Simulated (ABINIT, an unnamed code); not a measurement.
# A GW chain in ABINIT: PtSe2 (P-3m1), part 2 of 3

Wanted: ground state, empty states, screening and self-energy for PtSe2 (P-3m1).

ABINIT 10.8.3; PBE and many-body steps on it, plane waves. Known limits of the many-body steps: not at the basis limit; no spin polarisation; d states lean on the start; no spin-orbit coupling; coarse k mesh.

So far. Step 2 (Ground state): The gap is indirect, with the least direct gap 0.45 eV higher.

## (3) Bands along the symmetry lines

Level of this step: DFT, PBE, plane waves, norm-conserving pseudopotentials (ABINIT).

Levels along a band path, at the cheap level, show where the edges lie and whether the meshes to come will hold them.

run.abi

```
acell 3*1.0 Angstrom
rprim 
  3.717306547987 0.000000000003 0.000000000000
  -1.858653273996 3.219281904210 0.000000000000
  0.000000000000 0.000000000000 5.820074020000
ntypat 2
znucl 78 34
natom 3
typat 1 2 2
xred 
  0.000000000000 0.000000000000 0.000000000000
  0.666666666667 0.333333333333 0.774611840000
  0.333333333333 0.666666666667 0.225388160000
pp_dirpath "pseudos"
pseudos "Pt.upf, Se.upf"
ecut 48
iscf -2
irdden 1
kptopt 0
nkpt 75
kpt 
  0.00000000 0.00000000 0.00000000
  0.06250000 0.00000000 0.00000000
  0.12500000 0.00000000 0.00000000
  0.18750000 0.00000000 0.00000000
  0.25000000 0.00000000 0.00000000
  0.31250000 0.00000000 0.00000000
  0.37500000 0.00000000 0.00000000
  0.43750000 0.00000000 0.00000000
  0.50000000 0.00000000 0.00000000
  0.47916667 0.04166667 0.00000000
  0.45833333 0.08333333 0.00000000
  0.43750000 0.12500000 0.00000000
  0.41666666 0.16666666 0.00000000
  0.39583333 0.20833333 0.00000000
  0.37500000 0.25000000 0.00000000
  0.35416666 0.29166666 0.00000000
  0.33333333 0.33333333 0.00000000
  0.29166666 0.29166666 0.00000000
  0.25000000 0.25000000 0.00000000
  0.20833333 0.20833333 0.00000000
  0.16666666 0.16666666 0.00000000
  0.12500000 0.12500000 0.00000000
  0.08333333 0.08333333 0.00000000
  0.04166667 0.04166667 0.00000000
  0.00000000 0.00000000 0.00000000
  0.00000000 0.00000000 0.06250000
  0.00000000 0.00000000 0.12500000
  0.00000000 0.00000000 0.18750000
  0.00000000 0.00000000 0.25000000
  0.00000000 0.00000000 0.31250000
  0.00000000 0.00000000 0.37500000
  0.00000000 0.00000000 0.43750000
  0.00000000 0.00000000 0.50000000
  0.06250000 0.00000000 0.50000000
  0.12500000 0.00000000 0.50000000
  0.18750000 0.00000000 0.50000000
  0.25000000 0.00000000 0.50000000
  0.31250000 0.00000000 0.50000000
  0.37500000 0.00000000 0.50000000
  0.43750000 0.00000000 0.50000000
  0.50000000 0.00000000 0.50000000
  0.47916667 0.04166667 0.50000000
  0.45833333 0.08333333 0.50000000
  0.43750000 0.12500000 0.50000000
  0.41666666 0.16666666 0.50000000
  0.39583333 0.20833333 0.50000000
  0.37500000 0.25000000 0.50000000
  0.35416666 0.29166666 0.50000000
  0.33333333 0.33333333 0.50000000
  0.29166666 0.29166666 0.50000000
  0.25000000 0.25000000 0.50000000
  0.20833333 0.20833333 0.50000000
  0.16666666 0.16666666 0.50000000
  0.12500000 0.12500000 0.50000000
  0.08333333 0.08333333 0.50000000
  0.04166667 0.04166667 0.50000000
  0.00000000 0.00000000 0.50000000
  0.50000000 0.00000000 0.50000000
  0.50000000 0.00000000 0.43750000
  0.50000000 0.00000000 0.37500000
  0.50000000 0.00000000 0.31250000
  0.50000000 0.00000000 0.25000000
  0.50000000 0.00000000 0.18750000
  0.50000000 0.00000000 0.12500000
  0.50000000 0.00000000 0.06250000
  0.50000000 -0.00000000 0.00000000
  0.33333333 0.33333333 0.50000000
  0.33333333 0.33333333 0.43750000
  0.33333333 0.33333333 0.37500000
  0.33333333 0.33333333 0.31250000
  0.33333333 0.33333333 0.25000000
  0.33333333 0.33333333 0.18750000
  0.33333333 0.33333333 0.12500000
  0.33333333 0.33333333 0.06250000
  0.33333333 0.33333333 0.00000000
istwfk *1
nband 40
nbdbuf 2
tolwfr 1e-08
nstep 40
prtwf 0
prtvol 0
indata_prefix "in"
outdata_prefix "out"
tmpdata_prefix "tmp"
```

Run with:

```
$ OMP_NUM_THREADS=1 mpirun -n 8 abinit run.abi > log
```

Numbers of over 12 decimals in the logs are rounded to 6 here.

Output:

```text
.Version 10.8.3 of ABINIT. v10.8.2 released Aug 2026.

 Symmetries : space group P-3 m 1 (#164); Bravais hP (primitive hexag.)
[... echo of the input left out ...]
== DATASET  1 ==================================================================
-   mpi_nproc: 8, omp_nthreads: 1 (-1 if OMP is not activated)

--- !DatasetInfo
iteration_state: {dtset: 1, }
dimensions: {natom: 3, nkpt: 75, mband: 40, nsppol: 1, nspinor: 1, nspden: 1, mpw: 7494, }
cutoff_energies: {ecut:  48.0, pawecutdg:  -1.0, }
electrons: {nelect:   6.60000000E+01, charge:   0.00000000E+00, occopt:   1.00000000E+00, tsmear:   1.00000000E-02, }

 Real(R)+Recip(G) space primitive vectors, cartesian coordinates (Bohr,Bohr^-1):
 R(1)=  7.0246913  0.0000000  0.0000000  G(1)=  0.1423550  0.0821887  0.0000000
 R(2)= -3.5123457  6.0835611  0.0000000  G(2)=  0.0000000  0.1643774  0.0000000
 R(3)=  0.0000000  0.0000000 10.9983459  G(3)=  0.0000000  0.0000000  0.0909228
 Unit cell volume ucvol=  4.7001584E+02 bohr^3
 Angles (23,13,12)=  9.00000000E+01  9.00000000E+01  1.20000000E+02 degrees

 getcut: wavevector=  0.0000  0.0000  0.0000  ngfft=  45  45  72
         ecut(hartree)=     48.000   => boxcut(ratio)=   2.00835

--- Pseudopotential description ------------------------------------------------
- Pt Generated using ONCVPSP code by D. R. Hamann
- 78.00000  18.00000  171031                  znucl, zion, pspdat
12 -101130 3 -1 1374                          pspcod,pspxc,lmax,lloc,mmax
     nproj     2     2     2     2
  pspatm : epsatm=   26.54007382
         --- l  ekb(1:nproj) -->
             0   17.920611    1.727790
             1    8.059970    1.211854
             2    2.390249    0.351545
[...]
pspatm: atomic psp has been read  and splines computed

- Se Generated using ONCVPSP code by D. R. Hamann
- 34.00000  24.00000  171031                  znucl, zion, pspdat
12 -101130 2 -1 1214                          pspcod,pspxc,lmax,lloc,mmax
     nproj     2     2     2     0
  pspatm : epsatm=   25.39064422
         --- l  ekb(1:nproj) -->
[...]
pspatm: atomic psp has been read  and splines computed

--------------------------------------------------------------------------------

================================================================================
 prteigrs : about to open file out_EIG
 Non-SCF case, kpt    1 (  0.00000  0.00000  0.00000), residuals and eigenvalues=
  6.02E-09  2.66E-09  3.29E-09  2.75E-09  3.83E-09  1.50E-09  9.16E-09  1.78E-09
  3.99E-09  4.51E-09  3.95E-09  7.81E-09  5.46E-09  4.63E-09  3.48E-09  4.96E-09
  7.71E-09  5.25E-09  4.79E-09  4.80E-09  9.98E-09  3.06E-09  6.70E-09  8.85E-09
[...]
-7.4005E+00 -7.4005E+00 -5.1764E+00 -5.1764E+00 -5.1764E+00 -5.1764E+00
 -5.1750E+00 -5.1750E+00 -3.3877E+00 -1.7026E+00 -1.7026E+00 -1.7006E+00
 -1.5076E+00 -1.5076E+00 -1.5076E+00 -1.5076E+00 -1.5064E+00 -1.5064E+00
[...]
Non-SCF case, kpt    3 (  0.12500  0.00000  0.00000), residuals and eigenvalues=
[...]
4.6282E-01  5.2531E-01  5.6831E-01  6.2533E-01
[...]
Non-SCF case, kpt   74 (  0.33333  0.33333  0.06250), residuals and eigenvalues=
[...]
Non-SCF case, kpt   75 (  0.33333  0.33333  0.00000), residuals and eigenvalues=
[...]
3.6573E-02  5.5774E-02  5.5775E-02  1.0536E-01  1.0536E-01  1.4157E-01
  1.6022E-01  2.0475E-01  2.0475E-01  2.8301E-01  2.8301E-01  4.2938E-01
[...]
--- !ResultsGS
iteration_state: {dtset: 1, }
comment   : Summary of ground state results
lattice_vectors:
- [  7.0246913,   0.0000000,   0.0000000, ]
- [ -3.5123457,   6.0835611,   0.0000000, ]
- [  0.0000000,   0.0000000,  10.9983459, ]
lattice_lengths: [   7.02469,    7.02469,   10.99835, ]
lattice_angles: [ 90.000,  90.000, 120.000, ] # degrees, (23, 13, 12)
lattice_volume:   4.7001584E+02
convergence: {deltae:  0.000E+00, res2:  0.000E+00, residm:  9.994E-09, diffor:  0.000E+00, }
etotal    :  -8.07159599E+02
entropy   :   0.00000000E+00
fermie    :   2.55706604E-01
cartesian_stress_tensor: null
pressure_GPa: null
xred      :
- [  0.0000E+00,   0.0000E+00,   0.0000E+00, Pt]
- [  6.6667E-01,   3.3333E-01,   7.7461E-01, Se]
- [  3.3333E-01,   6.6667E-01,   2.2539E-01, Se]
cartesian_forces: null
force_length_stats: {min: null, max: null, mean: null, }

 Integrated electronic density in atomic spheres:
 ------------------------------------------------
 Atom  Sphere_radius  Integrated_density
[...]
================================================================================

 ----iterations are completed or convergence reached----

 Mean square residual over all n,k,spin=   49.061E-10; max=  99.942E-10
 reduced coordinates (array xred) for    3 atoms
[...]
0.666666666667      0.333333333333      0.774611840000
       0.333333333333      0.666666666667      0.225388160000

 cartesian coordinates (angstrom) at end:
[...]
2      1.858653     1.073094     4.508298
    3     -1.67e-12     2.146188     1.311776
 length scales=  1.889726125908  1.889726125908  1.889726125908 bohr
              =  1.000000000000  1.000000000000  1.000000000000 angstroms
 prteigrs : about to open file out_EIG
 Eigenvalues (hartree) for nkpt=  75  k points:
 kpt#   1, nband= 40, wtk=  1.00000, kpt=  0.0000  0.0000  0.0000 (reduced coord)
[...]
kpt#   2, nband= 40, wtk=  1.00000, kpt=  0.0625  0.0000  0.0000 (reduced coord)
[...]
kpt#   3, nband= 40, wtk=  1.00000, kpt=  0.1250  0.0000  0.0000 (reduced coord)
[...]
kpt#  74, nband= 40, wtk=  1.00000, kpt=  0.3333  0.3333  0.0625 (reduced coord)
[...]
kpt#  75, nband= 40, wtk=  1.00000, kpt=  0.3333  0.3333  0.0000 (reduced coord)
[...]
0.03657    0.05577    0.05578    0.10536    0.10536    0.14157    0.16022    0.20475
   0.20475    0.28301    0.28301    0.42938    0.55956    0.60052    0.60052    0.62808

== END DATASET(S) ==============================================================
================================================================================

 -outvars: echo values of variables after computation  --------
            nband          40
             nkpt          75
          spgroup         164
 [... the other variables as echoed above ...]

 Calculation completed.
```

Numbers from this step:

| Item | Value |
| --- | --- |
| gap | 0.6014 eV |
| k of the valence top | 0.0417, 0.0417, 0 |
| k of the conduction bottom | 0.2917, 0.2917, 0 |
| least direct gap | 1.230 eV |

The gap is 0.601 eV, −0.141 eV from the run before at this level.

Electronic bands along the path, in eV, zero at the top of the highest filled band:

| point | band 30 | band 31 | band 32 | band 33 | band 34 | band 35 | band 36 | band 37 |
| --- | --- | --- | --- | --- | --- | --- | --- | --- |
| Γ | -2.11 | -0.57 | -0.57 | -0.03 | 2.23 | 2.23 | 4.21 | 4.70 |
| halfway | -2.88 | -1.44 | -1.04 | -0.78 | 1.31 | 2.07 | 5.20 | 6.54 |
| M | -2.86 | -2.64 | -2.55 | -2.50 | 1.42 | 2.35 | 4.67 | 5.86 |
| halfway | -2.95 | -2.88 | -2.09 | -1.39 | 1.19 | 1.28 | 4.84 | 7.29 |
| K | -3.14 | -2.63 | -1.42 | -1.42 | 0.71 | 0.71 | 4.69 | 8.23 |
| halfway | -2.89 | -1.68 | -1.59 | -0.27 | 1.05 | 1.72 | 5.68 | 7.29 |
| Γ | -2.11 | -0.57 | -0.57 | -0.03 | 2.23 | 2.23 | 4.21 | 4.70 |
| halfway | -2.12 | -0.81 | -0.63 | -0.63 | 2.36 | 2.36 | 4.79 | 5.20 |
| A | -2.14 | -1.53 | -0.69 | -0.69 | 2.49 | 2.49 | 5.06 | 6.09 |
| halfway | -2.82 | -1.21 | -0.92 | -0.88 | 0.76 | 1.83 | 4.98 | 6.66 |
| L | -2.90 | -2.61 | -2.34 | -1.49 | 1.86 | 1.94 | 4.22 | 5.27 |
| halfway | -2.97 | -2.94 | -1.77 | -1.67 | 1.52 | 2.03 | 5.05 | 6.14 |
| H | -3.16 | -3.12 | -1.78 | -1.78 | 1.76 | 1.76 | 6.36 | 7.07 |
| halfway | -2.83 | -1.34 | -1.10 | -1.03 | 0.91 | 1.42 | 5.72 | 6.86 |
| A | -2.14 | -1.53 | -0.69 | -0.69 | 2.49 | 2.49 | 5.06 | 6.09 |
| jump to L | -2.90 | -2.61 | -2.34 | -1.49 | 1.86 | 1.94 | 4.22 | 5.27 |
| halfway | -2.90 | -2.62 | -2.44 | -1.98 | 1.78 | 2.10 | 4.10 | 5.72 |
| M | -2.86 | -2.64 | -2.55 | -2.50 | 1.42 | 2.35 | 4.67 | 5.86 |
| jump to H | -3.16 | -3.12 | -1.78 | -1.78 | 1.76 | 1.76 | 6.36 | 7.07 |
| halfway | -3.14 | -2.88 | -1.62 | -1.62 | 1.22 | 1.22 | 5.38 | 8.06 |
| K | -3.14 | -2.63 | -1.42 | -1.42 | 0.71 | 0.71 | 4.69 | 8.23 |

## (4) Empty states on the mesh, 3×3×2 mesh, 528 bands

The sums over transitions need many empty states on a uniform mesh; this step solves for them.

run.abi

```
acell 3*1.0 Angstrom
rprim 
  3.717306547987 0.000000000003 0.000000000000
  -1.858653273996 3.219281904210 0.000000000000
  0.000000000000 0.000000000000 5.820074020000
ntypat 2
znucl 78 34
natom 3
typat 1 2 2
xred 
  0.000000000000 0.000000000000 0.000000000000
  0.666666666667 0.333333333333 0.774611840000
  0.333333333333 0.666666666667 0.225388160000
pp_dirpath "pseudos"
pseudos "Pt.upf, Se.upf"
ecut 48
ngkpt 3 3 2
nshiftk 1
shiftk 0 0 0
kptopt 1
chksymbreak 0
iscf -2
irdden 1
istwfk *1
nband 528
nbdbuf 48
tolwfr 1e-09
nstep 60
prtvol 0
indata_prefix "in"
outdata_prefix "out"
tmpdata_prefix "tmp"
```

Run with:

```
$ OMP_NUM_THREADS=1 mpirun -n 6 abinit run.abi > log
```

Output:

```text
.Version 10.8.3 of ABINIT. v10.8.2 released Aug 2026.

 Symmetries : space group P-3 m 1 (#164); Bravais hP (primitive hexag.)
[... echo of the input left out ...]
== DATASET  1 ==================================================================
-   mpi_nproc: 6, omp_nthreads: 1 (-1 if OMP is not activated)

--- !DatasetInfo
iteration_state: {dtset: 1, }
dimensions: {natom: 3, nkpt: 6, mband: 528, nsppol: 1, nspinor: 1, nspden: 1, mpw: 7482, }
cutoff_energies: {ecut:  48.0, pawecutdg:  -1.0, }
electrons: {nelect:   6.60000000E+01, charge:   0.00000000E+00, occopt:   1.00000000E+00, tsmear:   1.00000000E-02, }

 Real(R)+Recip(G) space primitive vectors, cartesian coordinates (Bohr,Bohr^-1):
 R(1)=  7.0246913  0.0000000  0.0000000  G(1)=  0.1423550  0.0821887  0.0000000
 R(2)= -3.5123457  6.0835611  0.0000000  G(2)=  0.0000000  0.1643774  0.0000000
 R(3)=  0.0000000  0.0000000 10.9983459  G(3)=  0.0000000  0.0000000  0.0909228
 Unit cell volume ucvol=  4.7001584E+02 bohr^3
 Angles (23,13,12)=  9.00000000E+01  9.00000000E+01  1.20000000E+02 degrees

 getcut: wavevector=  0.0000  0.0000  0.0000  ngfft=  45  45  72
         ecut(hartree)=     48.000   => boxcut(ratio)=   2.00835

--- Pseudopotential description ------------------------------------------------
- Pt Generated using ONCVPSP code by D. R. Hamann
- 78.00000  18.00000  171031                  znucl, zion, pspdat
12 -101130 3 -1 1374                          pspcod,pspxc,lmax,lloc,mmax
     nproj     2     2     2     2
  pspatm : epsatm=   26.54007382
         --- l  ekb(1:nproj) -->
             0   17.920611    1.727790
             1    8.059970    1.211854
             2    2.390249    0.351545
[...]
pspatm: atomic psp has been read  and splines computed

- Se Generated using ONCVPSP code by D. R. Hamann
- 34.00000  24.00000  171031                  znucl, zion, pspdat
12 -101130 2 -1 1214                          pspcod,pspxc,lmax,lloc,mmax
     nproj     2     2     2     0
  pspatm : epsatm=   25.39064422
         --- l  ekb(1:nproj) -->
[...]
pspatm: atomic psp has been read  and splines computed

--------------------------------------------------------------------------------

================================================================================
 prteigrs : about to open file out_EIG
 Non-SCF case, kpt    1 (  0.00000  0.00000  0.00000), residuals and eigenvalues=
  2.10E-10  4.57E-10  9.64E-11  7.08E-11  9.48E-11  1.10E-10  8.26E-11  8.48E-11
  3.83E-10  4.00E-10  2.89E-10  3.78E-10  3.20E-10  3.82E-10  3.65E-10  3.22E-10
  3.28E-10  3.60E-10  3.86E-10  3.57E-10  3.53E-10  3.36E-10  5.64E-11  6.40E-11
[...]
-7.4005E+00 -7.4005E+00 -5.1764E+00 -5.1764E+00 -5.1764E+00 -5.1764E+00
 -5.1750E+00 -5.1750E+00 -3.3877E+00 -1.7026E+00 -1.7026E+00 -1.7006E+00
 -1.5076E+00 -1.5076E+00 -1.5076E+00 -1.5076E+00 -1.5064E+00 -1.5064E+00
[...]
7.5895E+00  7.5899E+00  7.5969E+00  7.5982E+00  7.6202E+00  7.6231E+00
  7.6280E+00  7.6452E+00  7.6489E+00  7.6525E+00  7.6549E+00  7.6611E+00
 prteigrs : prtvol=0 or 1, do not print more k-points.

--- !ResultsGS
iteration_state: {dtset: 1, }
comment   : Summary of ground state results
lattice_vectors:
- [  7.0246913,   0.0000000,   0.0000000, ]
- [ -3.5123457,   6.0835611,   0.0000000, ]
- [  0.0000000,   0.0000000,  10.9983459, ]
lattice_lengths: [   7.02469,    7.02469,   10.99835, ]
lattice_angles: [ 90.000,  90.000, 120.000, ] # degrees, (23, 13, 12)
lattice_volume:   4.7001584E+02
convergence: {deltae:  0.000E+00, res2:  0.000E+00, residm:  9.955E-10, diffor:  0.000E+00, }
etotal    :  -8.07159599E+02
entropy   :   0.00000000E+00
fermie    :   2.55706604E-01
cartesian_stress_tensor: null
pressure_GPa: null
xred      :
- [  0.0000E+00,   0.0000E+00,   0.0000E+00, Pt]
- [  6.6667E-01,   3.3333E-01,   7.7461E-01, Se]
- [  3.3333E-01,   6.6667E-01,   2.2539E-01, Se]
cartesian_forces: null
force_length_stats: {min: null, max: null, mean: null, }

 Integrated electronic density in atomic spheres:
 ------------------------------------------------
 Atom  Sphere_radius  Integrated_density
[...]
================================================================================

 ----iterations are completed or convergence reached----

 Mean square residual over all n,k,spin=   31.400E-11; max=  99.548E-11
 reduced coordinates (array xred) for    3 atoms
[...]
0.666666666667      0.333333333333      0.774611840000
       0.333333333333      0.666666666667      0.225388160000

 cartesian coordinates (angstrom) at end:
    1      0.000000     0.000000     0.000000
    2      1.858653     1.073094     4.508298
    3     -1.67e-12     2.146188     1.311776
 length scales=  1.889726125908  1.889726125908  1.889726125908 bohr
              =  1.000000000000  1.000000000000  1.000000000000 angstroms
 prteigrs : about to open file out_EIG
 Eigenvalues (hartree) for nkpt=   6  k points:
 kpt#   1, nband=528, wtk=  0.05556, kpt=  0.0000  0.0000  0.0000 (reduced coord)
[...]
7.52053    7.52058    7.53606    7.53840    7.58950    7.58994    7.59691    7.59821
   7.62022    7.62306    7.62796    7.64519    7.64889    7.65250    7.65493    7.66109
 prteigrs : prtvol=0 or 1, do not print more k-points.

== END DATASET(S) ==============================================================
================================================================================

 -outvars: echo values of variables after computation  --------
            nband         528
             nkpt           6
          spgroup         164
 [... the other variables as echoed above ...]

 Calculation completed.
```

Numbers from this step:

```
gap                                                           : 0.7429 eV
k of the valence top                                          : 0, 0, 0
k of the conduction bottom                                    : 0.3333, 0.3333, 0
least direct gap                                              : 2.107 eV
k points computed                                             : 6
lowest point of the top converged band, above the valence top : 186.9703 eV
```

On this mesh the gap is 0.743 eV.

(Part 2 of 3 ends here.)

[Paths, hosts, dates, memory and timing lines, banners, echoed tables and standing remarks are left out of the program output.]

[Logs are printed without paths, hosts, clocks, repeated set-up lines and the standing remarks that a program may print on its own settings, such as how far it seeks lower states.]

[Runs of the session that timed out or met a known fault of the program may be left out.]

[Hosts, paths, dates, database ids (printed as entryN), source tags and the programs' standing remarks are cut or masked in the printed files.]

[G0W0 gaps are taken among the corrected bands and points alone; a level outside them can change the order at an edge.]

[Where the unnamed code stands beside ABINIT at settings called matched, ABINIT's density can come from a denser mesh and the files from another edition; pairs whose starting gaps differed by over 0.03 eV were left out, so agreement reads better than it is.]
